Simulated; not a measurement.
# The (100) face of CsCl-type ScCd (slab Sc2Cd3): surface electronic structure, part 2 of 3

Wanted: the bands by layer, the work function or ionisation potential, and valence spectra of the (100) face of CsCl-type ScCd (slab Sc2Cd3). Spin–orbit coupling is left out of the bands unless a step names it.

DFT, PBEsol, plane-wave PAW, default files, scalar-relativistic.

So far, work function, upper face (eV): step 2 (relaxing the atoms) 4.13.

### 3. Layer-resolved bands, DOS and potential (continued)

Peaks of A(k,E) at the labelled points: for each region the eleven nearest the zero at most, each over 6 % of that point's highest, and the highest may be left out; weight and spread sum the levels within three half widths or 0.3 eV, so near peaks share levels. Peaks of the spectral function, the first 40 of 75 rows:

| point | weight on | E (eV) | A (1/eV) | weight near the peak | rms spread of levels (eV) |
| --- | --- | --- | --- | --- | --- |
| M | total | -2.92 | 4.04 | 1 | 0 |
| M | total | -2.24 | 4.108 | 1 | 0 |
| M | total | -1.22 | 8.085 | 2 | 0 |
| M | total | -0.16 | 9.341 | 4 | 0.089 |
| M | total | 0.02 | 9.435 | 4 | 0.089 |
| M | total | 0.9 | 4.595 | 2 | 0.113 |
| M | total | 1.12 | 4.568 | 2 | 0.113 |
| M | top | -2.92 | 1.246 | 0.307 | 0 |
| M | top | -2.24 | 1.755 | 0.432 | 0 |
| M | top | -1.22 | 1.24 | 0.298 | 0 |
| M | top | -0.16 | 4.339 | 1.837 | 0.089 |
| M | top | 0.02 | 4.242 | 1.837 | 0.089 |
| M | top | 0.9 | 1.227 | 0.604 | 0.111 |
| M | top | 1.12 | 1.582 | 0.604 | 0.111 |
| M | middle | -2.92 | 1.544 | 0.385 | 0 |
| M | middle | -2.24 | 0.595 | 0.135 | 0 |
| M | middle | -1.22 | 5.599 | 1.403 | 0 |
| M | middle | -0.14 | 0.67 | 0.324 | 0.086 |
| M | middle | 0.02 | 0.947 | 0.324 | 0.086 |
| M | middle | 0.9 | 2.139 | 0.791 | 0.109 |
| M | middle | 1.12 | 1.404 | 0.791 | 0.109 |
| Γ | total | -6.94 | 3.975 | 1 | 0 |
| Γ | total | -5.74 | 3.959 | 1 | 0 |
| Γ | total | -4.12 | 3.962 | 1 | 0 |
| Γ | total | -1.82 | 4.016 | 1 | 0 |
| Γ | total | -0.28 | 4.233 | 1 | 0 |
| Γ | total | 0.18 | 8.161 | 2 | 0.001 |
| Γ | total | 1.3 | 8.18 | 2 | 0 |
| Γ | total | 2.02 | 10.02 | 3 | 0.052 |
| Γ | top | -6.94 | 0.974 | 0.244 | 0 |
| Γ | top | -5.74 | 1.825 | 0.462 | 0 |
| Γ | top | -4.12 | 1.389 | 0.35 | 0 |
| Γ | top | -1.82 | 1.586 | 0.395 | 0 |
| Γ | top | -0.28 | 1.605 | 0.376 | 0 |
| Γ | top | 0.18 | 3.476 | 0.855 | 0.001 |
| Γ | top | 1.3 | 2.606 | 0.631 | 0 |
| Γ | top | 2.02 | 4.007 | 1.209 | 0.053 |
| Γ | middle | -6.94 | 2.024 | 0.512 | 0 |
| Γ | middle | -5.74 | 0.308 | 0.075 | 0 |
| Γ | middle | -4.12 | 1.184 | 0.299 | 0 |

The DOS has structure finer than the step of the table below, so its rows give means over 1 eV, whole bins alone (the curve runs from -30.0 to 1.82 eV). Peaks (eV: height): total -28.5: 38.4, -8.5: 63.3; Cd 4d -8.5: 62.6; Sc 3d 0.0: 4.75, 1.1: 5.93, 1.7: 6.93; Cd 5s -5.6: 0.630, -4.7: 0.876, -3.8: 1.59, -3.1: 1.32; Sc 4s -5.6: 0.551, -5.2: 0.480, -4.7: 0.492, -0.7: 0.655.

* holds the states left over by the projection beside any projected weight of its own, shared among the starred shells. Table of DOS by E, zero at the Fermi level; means over each step; 7 of 8 lines; values in states/eV/cell:

| E (eV) | total | Cd 4d | Sc 3d | Cd 5s | Sc 4s | Cd 5p* | Sc 4p* |
| --- | --- | --- | --- | --- | --- | --- | --- |
| -29 | 3.61 | 0.00194 | 0.00277 | 0.0100 | 0.00283 | 4.8e-5 | 0 |
| -28 | 8.39 | 0.00442 | 0.00580 | 0.0161 | 0.00597 | 9.6e-5 | 0 |
| -27 | 0 | 0 | 0 | 0 | 0 | 0 | 0 |
| -26 | 0 | 0 | 0 | 0 | 0 | 0 | 0 |
| -25 | 0 | 0 | 0 | 0 | 0 | 0 | 0 |
| -24 | 0 | 0 | 0 | 0 | 0 | 0 | 0 |
| -23 | 0 | 0 | 0 | 0 | 0 | 0 | 0 |
| -22 | 0 | 0 | 0 | 0 | 0 | 0 | 0 |
| -21 | 0 | 0 | 0 | 0 | 0 | 0 | 0 |
| -20 | 0 | 0 | 0 | 0 | 0 | 0 | 0 |
| -19 | 0 | 0 | 0 | 0 | 0 | 0 | 0 |
| -18 | 0 | 0 | 0 | 0 | 0 | 0 | 0 |
| -17 | 0 | 0 | 0 | 0 | 0 | 0 | 0 |
| -16 | 0 | 0 | 0 | 0 | 0 | 0 | 0 |
| -15 | 0 | 0 | 0 | 0 | 0 | 0 | 0 |
| -14 | 0 | 0 | 0 | 0 | 0 | 0 | 0 |
| -13 | 0 | 0 | 0 | 0 | 0 | 0 | 0 |
| -12 | 0 | 0 | 0 | 0 | 0 | 0 | 0 |
| -11 | 0 | 0 | 0 | 0 | 0 | 0 | 0 |
| -10 | 0 | 0 | 0 | 0 | 0 | 0 | 0 |
| -9 | 10.6 | 10.4 | 0.0859 | 0.0184 | 0.0502 | 0.00619 | 0.00766 |
| -8 | 19.4 | 19.2 | 0.0936 | 0.0404 | 0.0233 | 0.00810 | 0.00967 |
| -7 | 0.183 | 0.00156 | 5.0e-4 | 0.0820 | 0.0971 | 8.3e-4 | 0.00102 |
| -6 | 0.609 | 0.00992 | 0.00939 | 0.297 | 0.282 | 0.00426 | 0.00629 |
| -5 | 1.02 | 0.0194 | 0.0472 | 0.552 | 0.373 | 0.0121 | 0.0147 |
| -4 | 1.70 | 0.0367 | 0.183 | 1.17 | 0.240 | 0.0329 | 0.0337 |
| -3 | 1.96 | 0.0330 | 0.557 | 1.10 | 0.163 | 0.0633 | 0.0464 |
| -2 | 1.34 | 0.0191 | 0.535 | 0.370 | 0.284 | 0.0776 | 0.0515 |
| -1 | 2.47 | 0.0325 | 1.18 | 0.221 | 0.479 | 0.337 | 0.224 |
| 0 | 5.64 | 0.0593 | 3.81 | 0.161 | 0.176 | 0.859 | 0.572 |
| 1 | 4.50 | 0.0338 | 3.87 | 0.107 | 0.122 | 0.223 | 0.148 |

This run's widths, added to any smearing of the DOS itself: Gaussian 0.6 eV, Lorentzian 0.1 eV plus 0.05 an eV of depth. Table of intensity by binding energy, zero at the Fermi level; values in % of the maximum within 13 eV:

| binding energy (eV) | 21.2 eV | 100 eV | 150 eV | 1486.7 eV | 8047.8 eV |
| --- | --- | --- | --- | --- | --- |
| 0 | 26.1 | 22.0 | 33.6 | 0.748 | 2.13 |
| 2 | 8.87 | 8.07 | 12.7 | 0.872 | 4.18 |
| 4 | 3.85 | 4.54 | 7.85 | 1.68 | 9.44 |
| 6 | 2.48 | 2.81 | 3.75 | 2.38 | 4.66 |
| 8 | 63.4 | 63.9 | 63.7 | 63.4 | 63.4 |
| 10 | 5.12 | 5.13 | 5.35 | 5.12 | 5.17 |
| 12 | - | 1.01 | 1.25 | 0.939 | 0.965 |
| 14 | - | 0.492 | 0.794 | 0.408 | 0.426 |
| 16 | - | 0.358 | 0.760 | 0.250 | 0.266 |
| 18 | - | 0.345 | 0.911 | 0.196 | 0.212 |
| 20 | - | 0.418 | 1.28 | 0.193 | 0.212 |
| 22 | - | 0.628 | 2.10 | 0.246 | 0.274 |
| 24 | - | 1.22 | 4.29 | 0.431 | 0.484 |
| 26 | - | 3.78 | 13.5 | 1.26 | 1.42 |
| 28 | - | 30.1 | 109 | 9.85 | 11.1 |

Maxima picked by a test of local sharpness, so broad peaks and shoulders can be missing; peaks within 0.45 eV of a curve's cut are left out. Valence peaks, by row:

| photon energy (eV) | binding energy (eV) | height (% of the maximum within 13 eV) | main shell | its share (%) |
| --- | --- | --- | --- | --- |
| 21.2 | 8.4 | 100 | Cd 4d | 97.94 |
| 21.2 | 2.7 | 9.185 | Sc 3d | 92.49 |
| 21.2 | 0.3 | 35.43 | Sc 3d | 95.95 |
| 100 | 28.45 | 36.49 | Sc 3p | 99.74 |
| 100 | 8.4 | 100 | Cd 4d | 98.13 |
| 100 | 2.75 | 8.798 | Sc 3d | 81.33 |
| 100 | 0.3 | 29.89 | Sc 3d | 96.22 |
| 150 | 28.45 | 131.7 | Sc 3p | 99.9 |
| 150 | 8.4 | 100 | Cd 4d | 96.94 |
| 150 | 2.8 | 14.18 | Sc 3d | 75.43 |
| 150 | 0.3 | 45.71 | Sc 3d | 94.8 |
| 1487 | 28.45 | 11.95 | Sc 3p | 99.59 |
| 1487 | 8.4 | 100 | Cd 4d | 99.9 |
| 8048 | 28.45 | 13.47 | Sc 3p | 99.09 |
| 8048 | 8.4 | 100 | Cd 4d | 99.41 |
| 8048 | 3.65 | 10.44 | Cd 5s | 88.77 |

From the Fermi level. The planar mean, electrostatic potential by z:

| z (Å) | planar mean, electrostatic potential (eV) |
| --- | --- |
| 0.0 | 4.14 |
| 0.5 | 4.14 |
| 1.0 | 4.14 |
| 1.5 | 4.14 |
| 2.0 | 4.14 |
| 2.5 | 4.14 |
| 3.0 | 4.14 |
| 3.5 | 4.13 |
| 4.0 | 4.12 |
| 4.5 | 4.09 |
| 5.0 | 3.96 |
| 5.5 | 3.53 |
| 6.0 | 2.02 |
| 6.5 | -2.33 |
| 7.0 | -5.27 |
| 7.5 | -4.77 |
| 8.0 | -4.12 |
| 8.5 | -8.42 |
| 9.0 | -8.35 |
| 9.5 | -3.43 |
| 10.0 | -4.11 |
| 10.5 | -5.53 |
| 11.0 | -4.32 |
| 11.5 | -3.31 |
| 12.0 | -7.87 |
| 12.5 | -8.82 |
| 13.0 | -4.27 |
| 13.5 | -4.61 |
| 14.0 | -5.36 |
| 14.5 | -2.77 |
| 15.0 | 1.64 |
| 15.5 | 3.46 |
| 16.0 | 3.94 |
| 16.5 | 4.08 |
| 17.0 | 4.12 |
| 17.5 | 4.13 |
| 18.0 | 4.14 |
| 18.5 | 4.14 |
| 19.0 | 4.14 |
| 19.5 | 4.14 |
| 20.0 | 4.14 |
| 20.5 | 4.14 |

The intensity, Sc L-alpha has structure finer than the step of the table below, so its rows give means over 1 eV, whole bins alone (the curve runs from -30.0 to 1.43 eV). Peaks (eV: height): -0.2: 99.0.

Shapes are the site's partial DOS without matrix elements, which overweights lines from ligand s bands. Table of intensity, Sc L-alpha by emission energy less the core level's binding energy, zero at the Fermi level; means over each step:

| emission energy less the core level's binding energy (eV) | intensity, Sc L-alpha (% of the unpolarised maximum) |
| --- | --- |
| -29 | 0.106 |
| -28 | 0.116 |
| -27 | 0.0492 |
| -26 | 0.0283 |
| -25 | 0.0227 |
| -24 | 0.0213 |
| -23 | 0.0215 |
| -22 | 0.0227 |
| -21 | 0.0246 |
| -20 | 0.0272 |
| -19 | 0.0305 |
| -18 | 0.0347 |
| -17 | 0.0401 |
| -16 | 0.0472 |
| -15 | 0.0568 |
| -14 | 0.0704 |
| -13 | 0.0913 |
| -12 | 0.127 |
| -11 | 0.204 |
| -10 | 0.473 |
| -9 | 3.06 |
| -8 | 3.24 |
| -7 | 0.722 |
| -6 | 1.01 |
| -5 | 2.70 |
| -4 | 8.40 |
| -3 | 20.5 |
| -2 | 23.4 |
| -1 | 47.8 |
| 0 | 60.1 |

Sums over each group's atoms; left-over states aren't shared out by site. Site centres, by row:

| group | element | shell | occupied states | centre of occupied part (eV) | centre up to the window's top (eV) |
| --- | --- | --- | --- | --- | --- |
| layer 1 | Cd | 5s | 1.365 | -3.541 | -3.106 |
| layer 1 | Cd | 4d | 9.959 | -8.369 | -8.346 |
| layer 2 | Sc | 4s | 1.07 | -3.539 | -3.058 |
| layer 2 | Sc | 3p | 5.974 | -28.43 | -28.43 |
| layer 2 | Sc | 3d | 2.158 | -1.586 | 0.1694 |
| layer 3 | Cd | 5s | 1.237 | -4.489 | -4.257 |
| layer 3 | Cd | 4d | 9.926 | -8.44 | -8.398 |
| other layers | Sc | 4s | 1.07 | -3.539 | -3.058 |
| other layers | Sc | 3p | 5.974 | -28.43 | -28.43 |
| other layers | Sc | 3d | 2.158 | -1.586 | 0.1694 |
| other layers | Cd | 5s | 1.365 | -3.541 | -3.106 |
| other layers | Cd | 4d | 9.959 | -8.369 | -8.346 |

Recipe: projected DOS times atomic cross section and asymmetry factor (unpolarised light, 90° from the beam), occupied states only, Fermi edge at 300 K, a Lorentzian width of 0.1 eV growing by 0.05 eV per eV of binding energy, and a resolution of 0.6 eV. Each atom is damped by exp[−depth/(λ cos θ)], θ = 45° from the normal, λ from the universal curve. Curves are cut 10 eV under the photon energy, above any shell that the free atom's threshold puts out of reach, or at the lower edge of the window: 11.2 eV at 21.2 eV, 30 eV at 100 eV, 30 eV at 150 eV, 30 eV at 1486.7 eV and 30 eV at 8047.8 eV. A star in tables and legends marks shells that hold the states left over by the projection (3.2 % of the filled ones), a stand-in for orbitals that the files don't project on. Matrix elements of the solid and inelastic losses aren't modelled, nor non-dipole terms, which matter above 3 keV.

Share of each shell in the spectrum's area (%), by photon energy:

| shell | 21.2 eV | 100 eV | 150 eV | 1486.7 eV | 8047.8 eV |
| --- | --- | --- | --- | --- | --- |
| Cd 5s | 0.1 | 1.5 | 1.9 | 1.7 | 14.7 |
| Cd 4d | 66.4 | 48.4 | 25.2 | 81.5 | 67.5 |
| Sc 4s | 0.6 | 0.7 | 0.9 | 0.5 | 2.3 |
| Sc 3p | 0.0 | 29.4 | 56.0 | 15.9 | 14.8 |
| Sc 3d | 32.2 | 19.9 | 15.8 | 0.2 | 0.0 |

Regions along c: top from 11.9 to 18.0 Å, middle from 9.2 to 11.9 Å.

States with weight above 0.08 nearest the zero at M of the zone, within the window kept, -6.9 to 2.1 eV (levels that the program groups as degenerate share a row):

| E (eV) | weight, total | weight, top | weight, middle |
| --- | --- | --- | --- |
| -2.93 | 1.00 | 0.31 | 0.39 |
| -2.24 | 1.00 | 0.43 | 0.14 |
| -1.22 | 2.00 | 0.30 | 1.40 |
| -0.16 | 2.00 | 0.94 | 0.12 |
| 0.02 | 2.00 | 0.90 | 0.20 |
| 0.89 | 1.00 | 0.25 | 0.50 |
| 1.12 | 1.00 | 0.35 | 0.29 |

States with weight above 0.08 nearest the zero at Γ of the zone, within the window kept, -6.9 to 2.1 eV (levels that the program groups as degenerate share a row):

| E (eV) | weight, total | weight, top | weight, middle |
| --- | --- | --- | --- |
| -6.93 | 1.00 | 0.24 | 0.51 |
| -5.73 | 1.00 | 0.46 | 0.07 |
| -4.13 | 1.00 | 0.35 | 0.30 |
| -1.82 | 1.00 | 0.40 | 0.21 |
| -0.27 | 1.00 | 0.38 | 0.25 |
| 0.18 | 1.00 | 0.42 | 0.16 |
| 0.18 | 1.00 | 0.43 | 0.13 |
| 1.30 | 2.00 | 0.63 | 0.74 |
| 2.01 | 2.00 | 0.79 | 0.42 |
| 2.12 | 1.00 | 0.42 | 0.13 |

States with weight above 0.08 nearest the zero at X of the zone, within the window kept, -6.9 to 2.1 eV (levels that the program groups as degenerate share a row):

| E (eV) | weight, total | weight, top | weight, middle |
| --- | --- | --- | --- |
| -1.56 | 1.00 | 0.47 | 0.06 |
| -0.41 | 1.00 | 0.35 | 0.30 |
| 0.18 | 1.00 | 0.28 | 0.44 |
| 0.52 | 1.00 | 0.38 | 0.23 |
| 0.85 | 1.00 | 0.42 | 0.15 |
| 1.18 | 1.00 | 0.42 | 0.16 |
| 1.63 | 1.00 | 0.45 | 0.10 |
| 2.03 | 1.00 | 0.47 | 0.07 |
| 2.05 | 1.00 | 0.35 | 0.29 |
| 2.06 | 1.00 | 0.46 | 0.08 |

The largest force component on a free atom is 0.100 eV/Å, so the geometry isn't quite at rest for these settings. At the Fermi level the DOS is 7.16 states/eV a cell.

### 4. Density and potential on the grid

The density, the localisation function and the potential are written on the grid, to look at the bonding.

input.yaml

```yaml
crystal:
  lattice:
    - [3.52625559, 0.0, 0.0]
    - [0.0, 3.52625559, 0.0]
    - [0.0, 0.0, 21.05251118]
  atoms:
    - { symbol: Cd, position: [1.0, 1.0, 0.6646424439] }
    - { symbol: Sc, position: [0.5, 0.5, 0.5840826708] }
    - { symbol: Cd, position: [1.0, 1.0, 0.5] }
    - { symbol: Sc, position: [0.5, 0.5, 0.4159173292] }
    - { symbol: Cd, position: [1.0, 1.0, 0.3353575561] }
kpoints:
  mp_grid: { grid: [10, 10, 1] }
scf:
  occupations: { method: fermi_dirac, width: 0.05 }
  n_extra_bands: 8
hamiltonian:
  xc: pbesol
  pseudopotentials: { kind: paw }
output:
  forces: true
  write_density: true
  write_potential: true
  elf: true
  volumetric_format: npy
```

On the command line:

```sh
$ dft run input.yaml --threads 4 --pin off --max-ram 8192MiB --backend cpu --events-out ev --progress --plain --runs-dir out
```

Numbers of over 12 decimals in the logs are rounded to 6 here.

What it wrote:

```text
[...]
Crystal: 5 atoms, lattice volume = 261.777 Å³
Basis set: ecut = 420 eV, 5099 PW (Γ), exchange–correlation on 48×48×288 points (8 copies of the dense FFT grid, shifted against one another)
Bands: 49, of which v1, the nominal top of the filled ones, is band 41 counted from 1 (40 counted from 0)
Symmetry: 16 space group operations
[...]
k-points: 21 of 100
[...]
SCF iter   1: F=—  HF=-28774.719439 eV  |F-HF|=—  |Δ(HF+E_count)|=         —  Δρ=4.05e-3  dr2=4.77e-2  ethr=1.77e-3  ⟨swp⟩=8.3  Hψ=4035  notcnv=0
[...]
SCF iter   9: F=-28774.706467 eV  HF=-28774.706467 eV  |F-HF|=2.42e-8  |Δ(HF+E_count)|=   2.94e-8  Δρ=1.82e-6  dr2=1.53e-8  ethr=1.22e-10  ⟨swp⟩=13.1  Hψ=6973  notcnv=0
SCF 1 converged in 9 iterations: F = -28774.706467 eV  dr2 = 1.53e-8
[...]
SCF converged after 9 iterations
Free energy (F): -28774.706467 eV
[...]
Internal energy: -28774.646513 eV  (E = F + TS)
E sigma→0 (E₀):  -28774.676490 eV
Entropy (-TS):   -0.059954 eV (-11.991 meV/atom)
Fermi energy:    2.935004 eV
[...]
--- Forces (eV/Å), atoms counted from 1 ---
  atom   1  Cd     0.00000000     0.00000000    -0.01023122
  atom   2  Sc     0.00000000     0.00000000     0.10005051
  atom   3  Cd     0.00000000     0.00000000     0.00000000
  atom   4  Sc     0.00000000     0.00000000    -0.10005051
  atom   5  Cd     0.00000000     0.00000000     0.01023122
  max |Σ_I F_I| component: 1.91e-17 eV/Å
--- Band table (eV; the first three rows and the last of 21) ---
  k-point 0: bands = [... 37 lower, -1.1935, 1.1113, 2.6631, 3.1124, 3.1152, 4.2401, 4.2401, 4.9462, ... 4 higher]
  k-point 1: bands = [... 37 lower, -1.1179, 1.2385, 2.7276, 3.0930, 3.1606, 4.0710, 4.3000, 4.6909, ... 4 higher]
  k-point 2: bands = [... 37 lower, -0.8867, 1.6056, 2.8317, 2.9313, 3.2040, 3.7367, 4.2611, 4.4408, ... 4 higher]
  k-point 20: bands = [... 37 lower, 1.7163, 1.7163, 2.7792, 2.7792, 2.9565, 2.9565, 3.8280, 4.0530, ... 4 higher]
```

Run time: 3.8 s. Hardware: 4 threads of Intel Xeon at 2.60GHz (Ice Lake), shared host; peak memory 0.82 GiB.

Valence density in the ca plane at fractional y = 0.000, with atoms of Cd within 0.2 Å of it. It is the smooth field of the valence electrons, not physical close to the nuclei.

Ten steps, logarithmic in the rise over the least value, from '0' (0 e/Å³) to '9' (23 e/Å³), each cell a mean:
```
00000000000000001479862111258985211136997310
00000000000000000246531101135652110124664200
00000000000000000112211000112221100011221000
00000000000000000001110000001110000001110000
00000000000000000000000000000100000000000000
00000000000000000011111000011111000011111000
00000000000000000123321100123432100112332100
00000000000000001367752101147864110125775200
00000000000000001489973111269985211137997410
```
Columns run along c (16.0 Å, from fractional 0.00 to 0.76 of the cell), rows up along a (3.5 Å). Atoms in or near the plane, at fractional coordinates: Cd at (0.66, 0.00), Cd at (0.50, 0.00), Cd at (0.34, 0.00).

ELF in the ca plane at fractional y = 0.000, with atoms of Cd within 0.2 Å of it. It is the smooth field of the valence electrons, not physical close to the nuclei.

Values, 5 rows by 16 columns, each cell a mean:
```
0.00 0.00 0.00 0.00 0.04 0.17 0.37 0.52 0.28 0.29 0.54 0.33 0.32 0.37 0.52 0.21
0.00 0.00 0.00 0.00 0.03 0.15 0.23 0.28 0.33 0.35 0.26 0.31 0.34 0.31 0.25 0.20
0.00 0.00 0.00 0.00 0.02 0.14 0.28 0.37 0.32 0.34 0.34 0.37 0.28 0.40 0.31 0.21
0.00 0.00 0.00 0.00 0.03 0.16 0.24 0.29 0.32 0.33 0.28 0.29 0.36 0.29 0.28 0.20
0.00 0.00 0.00 0.00 0.04 0.17 0.42 0.62 0.27 0.29 0.65 0.37 0.30 0.41 0.62 0.22
```
Columns run along c (16.0 Å, from fractional 0.00 to 0.76 of the cell), rows up along a (3.5 Å). Atoms in or near the plane, at fractional coordinates: Cd at (0.66, 0.00), Cd at (0.50, 0.00), Cd at (0.34, 0.00).

Electrostatic potential energy in the ca plane at fractional y = 0.000, with atoms of Cd within 0.2 Å of it. With pseudopotentials it is smooth inside the atoms' cores, unlike the true potential.

Ten even steps from '0' (-27 eV) to '9' (7 eV), each cell a mean:
```
99999999999999998310015899720003799851001489
99999999999999998632247999852125899874223789
99999999999999999876788999987678999988667899
99999999999999999999999999999999999999999999
99999999999999999999999999999999999999999999
99999999999999999988889999998889999998888999
99999999999999999754468999874457899986446899
99999999999999998510126899731014899862002589
99999999999999997300015899620002799841001489
```
Columns run along c (16.0 Å, from fractional 0.00 to 0.76 of the cell; values clipped at the 3rd and 97th percentile), rows up along a (3.5 Å). Atoms in or near the plane, at fractional coordinates: Cd at (0.66, 0.00), Cd at (0.50, 0.00), Cd at (0.34, 0.00).

(Part 2 of 3 ends here.)

[Logs are printed without paths, hosts, clocks, repeated set-up lines and the standing remarks that a program may print on its own settings, such as how far it seeks lower states.]

[Hosts, paths, dates, database ids (printed as entryN), source tags and the programs' standing remarks are cut or masked in the printed files.]

[Maps of the electrostatic potential energy from the program leave out the sawtooth potential of an applied field or a dipole correction, so their vacuum need not be flat; work functions include it.]
